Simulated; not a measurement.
## Rock-salt MnS, displaced supercell (64 atoms) in motion

Aim: follow rock-salt MnS, displaced supercell (64 atoms) for a short time with forces from DFT, then look at structure and electrons in the last frame.

Program: an electronic-structure code. Level of theory: Kohn-Sham DFT, LDA, PAW (set soft_2), plane waves. Results are calculated unless marked as measured.

The database entry behind the starting cell differs from later determinations by our own check (an axis about 0.2 % short against later determinations), so it need not match the best structure at ambient conditions.

### Step 1. Starting point

The cell holds 64 atoms: 32 Mn and 32 S. Its edges and angles: a = 10.314 Å, b = 10.314 Å, c = 10.418 Å, α = 90.0°, β = 90.0°, γ = 90.0°. It derives from MnS (rock-salt), repeated 2×2×2. Rock-salt MnS (a = 5.209 Å), 2 x 2 x 2 conventional cells, biaxial (x, y) strain -1 %; every coordinate displaced by a Gaussian of 0.03 Å.

What the set-up can't give: Without a Hubbard term or exact exchange, open shells on Mn are likely too delocalised. Only the Γ point is sampled, in a cell whose shortest periodic width is 10 Å.

### Step 2. Single point at the start

A single point comes first, to see the forces before anything moves.

input.yaml

```yaml
crystal:
  lattice:
    - [10.31382, 0.0, 0.0]
    - [0.0, 10.31382, 0.0]
    - [0.0, 0.0, 10.418]
  atoms:
    - { symbol: Mn, position: [0.00077, 0.99461, 0.00536], spin: -4.5 }
    - { symbol: S, position: [0.24968, 0.00621, 0.00059] }
    - { symbol: Mn, position: [0.99927, 0.24787, 0.24722], spin: 4.5 }
    - { symbol: S, position: [0.24772, 0.24884, 0.25022] }
    [... 54 atom lines left out ...]
    - { symbol: Mn, position: [0.50095, 0.75278, 0.75274], spin: 4.5 }
    - { symbol: S, position: [0.74863, 0.75007, 0.75509] }
    - { symbol: Mn, position: [0.745, 0.50231, 0.74762], spin: -4.5 }
    - { symbol: S, position: [0.50175, 0.50019, 0.75293] }
    - { symbol: Mn, position: [0.74372, 0.74796, 0.50246], spin: -4.5 }
    - { symbol: S, position: [0.49967, 0.75087, 0.50304] }
magnetization:
  spin_polarized: true
kpoints:
  mp_grid: { grid: [1, 1, 1] }
hamiltonian:
  xc: lda
scf:
  occupations: { method: fermi_dirac, width: 0.025 }
  lower_state_search: "off"
output:
  forces: true
```

Launch:

```sh
$ dft run input.yaml --threads 4 --pin off --max-ram 8192MiB --backend cpu --events-out ev --progress --plain --runs-dir out
```

It took 60 s on 4 threads of Arm Neoverse V2, shared host; peak memory 2.8 GiB.

The run gave:

| Item | Value |
| --- | --- |
| free energy | -150762.1931 eV |
| free energy per atom | -2355.6593 eV/atom |
| SCF cycles | 23 |
| r.m.s. force component | 0.1392 eV/Å |
| longest force | 0.4634 eV/Å |
| Fermi energy | 10.28 eV |
| total moment | -9.713 μB |
| absolute moment | 135.5 μB |

The r.m.s. force component of 0.14 eV/Å sets the starting point.

Length of the force by element:

| element | coordination | atoms | mean length of the force (eV/Å) | spread | least | most |
| --- | --- | --- | --- | --- | --- | --- |
| Mn | all | 32 | 0.185 | 0.0902 | 0.036 | 0.404 |
| S | all | 32 | 0.252 | 0.102 | 0.086 | 0.463 |

### Step 3. Dynamics started at 400 K

Without a thermostat the total energy must stay constant, which tests forces and time step. The time step is 2.0 fs.

Edit input.yaml of step 2 so:

```diff
@@ -18 +18,8 @@
   forces: true
+md:
+  timestep: 2.0
+  n_steps: 48
+  ensemble: nve
+  temperature: 400
+  initial_velocities: maxwell_boltzmann
+  seed: 1005
```

Wall time 30 min (4 threads); peak memory 2.9 GiB.

The program notes that it switched symmetry off.

Rows from the run:

| time (fs) | T (K) | potential (meV/atom) | conserved (meV/atom) |
| --- | --- | --- | --- |
| 0.0 | 400 | 0.0 | 0.00 |
| 6.0 | 390 | 1.2 | 0.00 |
| 12.0 | 364 | 4.6 | 0.00 |
| 20.0 | 309 | 11.6 | 0.01 |
| 26.0 | 263 | 17.4 | 0.02 |
| 32.0 | 221 | 22.9 | 0.02 |
| 38.0 | 188 | 27.0 | 0.03 |
| 44.0 | 170 | 29.3 | 0.03 |
| 52.0 | 166 | 29.8 | 0.02 |
| 58.0 | 173 | 28.9 | 0.02 |
| 64.0 | 184 | 27.5 | 0.02 |
| 70.0 | 195 | 26.1 | 0.01 |
| 76.0 | 202 | 25.2 | 0.01 |
| 84.0 | 207 | 24.6 | 0.02 |
| 90.0 | 208 | 24.4 | 0.02 |
| 96.0 | 210 | 24.2 | 0.02 |

Mean square displacement from the first frame to the last: Mn 0.067 Å², S 0.038 Å².

Table of mean square displacement by time lag:

| time lag (fs) | Mn (Å²) | S (Å²) |
| --- | --- | --- |
| 2.0 | 4.7e-5 | 6.5e-5 |
| 4.0 | 1.9e-4 | 2.6e-4 |
| 6.0 | 4.2e-4 | 5.7e-4 |
| 8.0 | 7.3e-4 | 0.00101 |
| 10.0 | 0.00114 | 0.00156 |
| 12.0 | 0.00163 | 0.00221 |
| 14.0 | 0.00220 | 0.00297 |
| 16.0 | 0.00285 | 0.00381 |
| 18.0 | 0.00357 | 0.00474 |
| 20.0 | 0.00436 | 0.00574 |
| 22.0 | 0.00523 | 0.00681 |
| 24.0 | 0.00616 | 0.00794 |
| 26.0 | 0.00715 | 0.00911 |
| 28.0 | 0.00820 | 0.0103 |
| 30.0 | 0.00931 | 0.0116 |
| 32.0 | 0.0105 | 0.0128 |
| 34.0 | 0.0117 | 0.0141 |
| 36.0 | 0.0129 | 0.0154 |
| 38.0 | 0.0143 | 0.0166 |
| 40.0 | 0.0156 | 0.0179 |
| 42.0 | 0.0170 | 0.0191 |
| 44.0 | 0.0184 | 0.0203 |
| 46.0 | 0.0199 | 0.0215 |
| 48.0 | 0.0214 | 0.0226 |

Over the second half of 96 fs the temperature averages 192 K, rising from about 168 to 209 K (means over the first and last quarter of that half). The conserved energy stays within 0.03 meV/atom. From first frame to last Mn has the largest mean square displacement, 0.067 Å² at the end; the farthest move is 0.45 Å. The mean temperature of 192 K lies well off the 400 K of the input: without a thermostat, part of the starting kinetic energy flows into potential energy (about half from a start near a minimum). The run spans 0.10 ps, too short for its means to be equilibrium values.

### Step 4. Distances and neighbours late in the run

The g(r) is a mean over the second half; what follows it is taken at the last frame.

Bonds before and after, by the cutoffs listed below:

| pair | bonds before | bonds after | mean before (Å) | mean after (Å) | spread before (Å) | spread after (Å) |
| --- | --- | --- | --- | --- | --- | --- |
| Mn-S | 192 | 192 | 2.588 | 2.597 | 0.046 | 0.150 |

Density 4.17 g/cm³, 17.32 Å³ an atom.

Mean of 14 frames. Pair distribution functions g(r), in bins of 0.1 Å:

| r (Å) | total | Mn-Mn | Mn-S | S-S |
| --- | --- | --- | --- | --- |
| 2.15 | 0.00 | 0.00 | 0.00 | 0.00 |
| 2.25 | 0.07 | 0.00 | 0.13 | 0.00 |
| 2.35 | 0.89 | 0.00 | 1.79 | 0.00 |
| 2.45 | 2.67 | 0.00 | 5.33 | 0.00 |
| 2.55 | 3.66 | 0.00 | 7.33 | 0.00 |
| 2.65 | 3.15 | 0.00 | 6.31 | 0.00 |
| 2.75 | 1.06 | 0.00 | 2.12 | 0.00 |
| 2.85 | 0.52 | 0.00 | 1.05 | 0.00 |
| 2.95 | 0.28 | 0.00 | 0.55 | 0.00 |
| 3.05 | 0.10 | 0.08 | 0.15 | 0.00 |
| 3.15 | 0.01 | 0.05 | 0.00 | 0.00 |
| 3.25 | 0.15 | 0.62 | 0.00 | 0.00 |
| 3.35 | 0.41 | 1.32 | 0.00 | 0.34 |
| 3.45 | 1.23 | 2.86 | 0.00 | 2.04 |
| 3.55 | 2.67 | 4.69 | 0.00 | 6.00 |
| 3.65 | 3.27 | 5.59 | 0.00 | 7.49 |
| 3.75 | 2.65 | 4.66 | 0.00 | 5.94 |
| 3.85 | 1.16 | 2.48 | 0.00 | 2.17 |
| 3.95 | 0.64 | 1.80 | 0.01 | 0.73 |
| 4.05 | 0.24 | 0.55 | 0.19 | 0.02 |
| 4.15 | 0.28 | 0.04 | 0.54 | 0.00 |
| 4.25 | 0.49 | 0.02 | 0.96 | 0.00 |
| 4.35 | 0.80 | 0.00 | 1.60 | 0.00 |
| 4.45 | 1.29 | 0.00 | 2.59 | 0.00 |
| 4.55 | 1.33 | 0.00 | 2.67 | 0.00 |
| 4.65 | 0.81 | 0.00 | 1.62 | 0.00 |
| 4.75 | 0.28 | 0.00 | 0.57 | 0.00 |
| 4.85 | 0.21 | 0.23 | 0.21 | 0.18 |
| 4.95 | 0.31 | 0.59 | 0.03 | 0.58 |
| 5.05 | 0.70 | 1.55 | 0.01 | 1.23 |
| 5.15 | 0.69 | 1.06 | 0.00 | 1.72 |
| 5.25 | 0.68 | 1.42 | 0.03 | 1.26 |
| 5.35 | 0.49 | 0.73 | 0.21 | 0.82 |
| 5.45 | 0.53 | 0.53 | 0.66 | 0.29 |
| 5.55 | 0.98 | 0.02 | 1.89 | 0.11 |
| 5.65 | 1.70 | 0.04 | 3.37 | 0.00 |
| 5.75 | 2.40 | 0.11 | 4.74 | 0.00 |
| 5.85 | 2.24 | 0.21 | 4.36 | 0.02 |
| 5.95 | 1.54 | 0.56 | 2.73 | 0.14 |
| 6.05 | 1.05 | 1.21 | 1.21 | 0.56 |
| 6.15 | 1.18 | 1.92 | 0.44 | 1.94 |
| 6.25 | 1.78 | 3.01 | 0.13 | 3.85 |
| 6.35 | 2.07 | 3.26 | 0.02 | 4.96 |
| 6.45 | 1.55 | 2.95 | 0.01 | 3.25 |

Bonds by pair of elements; cutoffs follow the first minimum of g(r), held within bounds set by covalent radii, and pairs that aren't listed don't count as bonded:

| pair A-B | cutoff (Å) | bonds | mean length (Å) | spread (Å) | shortest (Å) | B about A | A about B |
| --- | --- | --- | --- | --- | --- | --- | --- |
| Mn-S | 3.25 | 192 | 2.60 | 0.15 | 2.31 | 6 | 6 |

How many atoms have how many bonded neighbours:

| element | mean | 6 |
| --- | --- | --- |
| Mn | 6 | 32 |
| S | 6 | 32 |

Bond angles, per cent of each kind in bins of 5°:

| angle (°) | Mn-S-Mn | S-Mn-S |
| --- | --- | --- |
| 75–80 | 2.1 | 1.5 |
| 80–85 | 10.8 | 11.3 |
| 85–90 | 27.7 | 29.0 |
| 90–95 | 27.1 | 26.0 |
| 95–100 | 9.6 | 10.4 |
| 100–105 | 2.5 | 1.9 |
| 105–110 | 0.2 | 0.0 |
| 110–115 | 0.0 | 0.0 |
| 115–120 | 0.0 | 0.0 |
| 120–125 | 0.0 | 0.0 |
| 125–130 | 0.0 | 0.0 |
| 130–135 | 0.0 | 0.0 |
| 135–140 | 0.0 | 0.0 |
| 140–145 | 0.0 | 0.0 |
| 145–150 | 0.0 | 0.0 |
| 150–155 | 0.0 | 0.0 |
| 155–160 | 0.0 | 0.2 |
| 160–165 | 1.2 | 1.2 |
| 165–170 | 3.3 | 5.0 |
| 170–175 | 8.8 | 7.1 |
| 175–180 | 6.7 | 6.5 |

Bond angles (no mean is given where the spread exceeds 20°):

| angle | count | mean (°) | spread (°) |
| --- | --- | --- | --- |
| Mn-S-Mn | 480 | - | - |
| S-Mn-S | 480 | - | - |

First main peaks of g(r), for some of the pairs, lie near 3.63 Å (Mn-Mn), 2.57 Å (Mn-S) and 3.64 Å (S-S). With the cutoffs above, all Mn atoms have 6 and all S atoms have 6 bonded neighbours.

### Step 5. Single point at the last frame

The last frame is solved once more, with the analyses that the dynamics left out.

input.yaml

```yaml
crystal:
  lattice:
    - [10.31382, 0.0, 0.0]
    - [0.0, 10.31382, 0.0]
    - [0.0, 0.0, 10.418]
  atoms:
    - { symbol: Mn, position: [0.99658, 0.00632, 0.01868], spin: -4.5 }
    - { symbol: S, position: [0.22455, 0.98758, 0.00816] }
    - { symbol: Mn, position: [0.00614, 0.24371, 0.25852], spin: 4.5 }
    - { symbol: S, position: [0.23818, 0.25431, 0.25826] }
    [... 54 atom lines left out ...]
    - { symbol: Mn, position: [0.5204, 0.74668, 0.74524], spin: 4.5 }
    - { symbol: S, position: [0.75035, 0.75163, 0.74092] }
    - { symbol: Mn, position: [0.75407, 0.50986, 0.74952], spin: -4.5 }
    - { symbol: S, position: [0.50943, 0.51032, 0.74452] }
    - { symbol: Mn, position: [0.7774, 0.77568, 0.49893], spin: -4.5 }
    - { symbol: S, position: [0.50968, 0.77204, 0.51873] }
magnetization:
  spin_polarized: true
kpoints:
  mp_grid: { grid: [1, 1, 1] }
hamiltonian:
  xc: lda
scf:
  occupations: { method: fermi_dirac, width: 0.025 }
  lower_state_search: "off"
output:
  forces: true
  stress: true
  populations: true
  dos:
    method: { smearing: { sigma: 0.1 } }
    de: 0.1
    projected: { site_lists: { Mn: [Mn], S: [S] } }
  eigenvalues: true
  write_density: true
  write_potential: true
  volumetric_format: npy
  elf: true
```

Run time: 81 s. Hardware: 4 threads; peak memory 2.8 GiB; 5.3 min of CPU time.

Read from the output:

* free energy: -150760.6448 eV
* free energy per atom: -2355.6351 eV/atom
* SCF cycles: 25
* pressure: -11.52 GPa
* r.m.s. force component: 0.2712 eV/Å
* longest force: 1.116 eV/Å
* Fermi energy: 10.27 eV
* levels partly filled by over 2 per cent: 5
* total moment: -9.813 μB
* absolute moment: 134 μB
* spilling of the projection: 0.006961

Length of the force by element:

| element | coordination | atoms | mean length of the force (eV/Å) | spread | least | most |
| --- | --- | --- | --- | --- | --- | --- |
| Mn | all | 32 | 0.347 | 0.168 | 0.119 | 0.846 |
| S | all | 32 | 0.478 | 0.253 | 0.115 | 1.12 |

Löwdin charges by element (they lack the spilled electrons, 0.073 e an atom on average):

| element | coordination | atoms | mean charge (e) | spread | least | most |
| --- | --- | --- | --- | --- | --- | --- |
| Mn | all | 32 | 0.858 | 0.0282 | 0.781 | 0.912 |
| S | all | 32 | -0.711 | 0.0315 | -0.786 | -0.651 |

Magnetic moments by element:

| element | coordination | atoms | mean moment (μB) | spread | least | most |
| --- | --- | --- | --- | --- | --- | --- |
| Mn | all | 32 | -0.280 | 3.75 | -3.97 | 3.96 |
| S | all | 32 | -0.0075 | 0.0243 | -0.074 | 0.0345 |

Density of states as counts of states in windows of 1 eV (from the Fermi level), total and the larger projections:

| from (eV) | to (eV) | total up | total down | Mn d | S p | Mn s | S s |
| --- | --- | --- | --- | --- | --- | --- | --- |
| -14 | -13 | 20.6 | 21.4 | 1.2 | 0.5 | 4.3 | 35.8 |
| -13 | -12 | 8.9 | 8.0 | 1.0 | 0.1 | 0.5 | 15.4 |
| -12 | -8 | 0.0 | 0.0 | 0.0 | 0.0 | 0.0 | 0.0 |
| -8 | -7 | 0.5 | 0.8 | 0.1 | 0.9 | 0.3 | 0.0 |
| -7 | -6 | 8.2 | 8.9 | 2.4 | 11.4 | 2.9 | 0.3 |
| -6 | -5 | 25.1 | 26.2 | 9.6 | 36.8 | 3.3 | 0.9 |
| -5 | -4 | 31.9 | 32.6 | 22.5 | 39.0 | 1.6 | 0.4 |
| -4 | -3 | 28.2 | 28.7 | 26.1 | 29.6 | 0.3 | 0.2 |
| -3 | -2 | 40.9 | 45.0 | 68.2 | 15.2 | 0.9 | 0.7 |
| -2 | -1 | 23.9 | 25.6 | 30.6 | 16.1 | 1.4 | 0.8 |
| -1 | 0 | 12.2 | 12.8 | 16.5 | 6.2 | 0.9 | 0.7 |
| 0 | 1 | 40.6 | 34.4 | 64.3 | 5.0 | 2.2 | 0.8 |
| 1 | 2 | 31.6 | 30.1 | 48.5 | 4.7 | 5.5 | 1.2 |
| 2 | 3 | 17.0 | 14.9 | 18.7 | 8.2 | 2.0 | 1.0 |
| 3 | 4 | 4.1 | 4.7 | 1.0 | 0.6 | 0.6 | 0.1 |
| 4 | 5 | 18.8 | 19.3 | 2.4 | 3.7 | 7.2 | 0.7 |

Between -26 and -14 eV lie 5 more states.

The stored curve holds about 416 of the 672 electrons; the rest, give or take the few that broadening carries across the Fermi level, lie in deeper levels below its range.

The levels nearest the highest filled one (over half full), pooled over k-points and spins:

| level less the highest filled one (eV) | occupation |
| --- | --- |
| -0.305 | 1 |
| -0.214 | 1 |
| -0.146 | 1 |
| -0.106 | 0.998 |
| -0.0242 | 0.95 |
| 0 | 0.878 |
| 0.101 | 0.113 |
| 0.138 | 0.028 |
| 0.142 | 0.024 |
| 0.185 | 0.004 |
| 0.189 | 0.004 |
| 0.231 | 0.001 |

Mean Löwdin charges: Mn +0.86, S -0.71 e (they miss 0.70 % of the electrons, so they add up to more than the cell's charge). The cell holds a total moment of -9.81 μB, from site moments of up to 4.0 μB that point both ways; no search proves this magnetic order the lowest. Within 0.4 eV of the Fermi level the largest share is Mn d (80 % of the projected weight).

### Step 6. Summary of results

```yaml
mean_temperature_second_half: 191.8 K
temperature_swing_second_half: 16.22 K
slope_of_the_conserved_energy_against_time_by_least_squares: 0.1225 meV/atom/ps
free_energy_per_atom: -2355.6351 eV/atom
density: 4.171 g/cm³
pressure: -11.52 GPa
r_m_s_force_component: 0.2712 eV/Å
wall_time_of_the_3_dft_runs: 33 min
```

In words: Over the second half of 96 fs the temperature averages 192 K, rising from about 168 to 209 K (means over the first and last quarter of that half). The conserved energy stays within 0.03 meV/atom. The mean temperature of 192 K lies well off the 400 K of the input: without a thermostat, part of the starting kinetic energy flows into potential energy (about half from a start near a minimum). The run spans 0.10 ps, too short for its means to be equilibrium values. With the cutoffs above, all Mn atoms have 6 and all S atoms have 6 bonded neighbours. 5 levels are partly filled, by over 2 % (at Γ alone): no clear gap opens at this level. The cell holds a total moment of -9.81 μB, from site moments of up to 4.0 μB that point both ways; no search proves this magnetic order the lowest.

Caveats: In the spin-polarised runs the search for a state of lower energy was switched off. The run was spin polarised, started with 15 moments up and 17 down in a pattern of our own, ending at -9.8 μB in the cell; that starting order needn't be the real material's, and it bears on forces, charges and levels. The pressure of -12 GPa is that of one thermal frame at a volume set beforehand, without the kinetic term.

[Logs are printed without paths, hosts, clocks, repeated set-up lines and the standing remarks that a program may print on its own settings, such as how far it seeks lower states.]

[Hosts, paths, dates, database ids (printed as entryN), source tags and the programs' standing remarks are cut or masked in the printed files.]
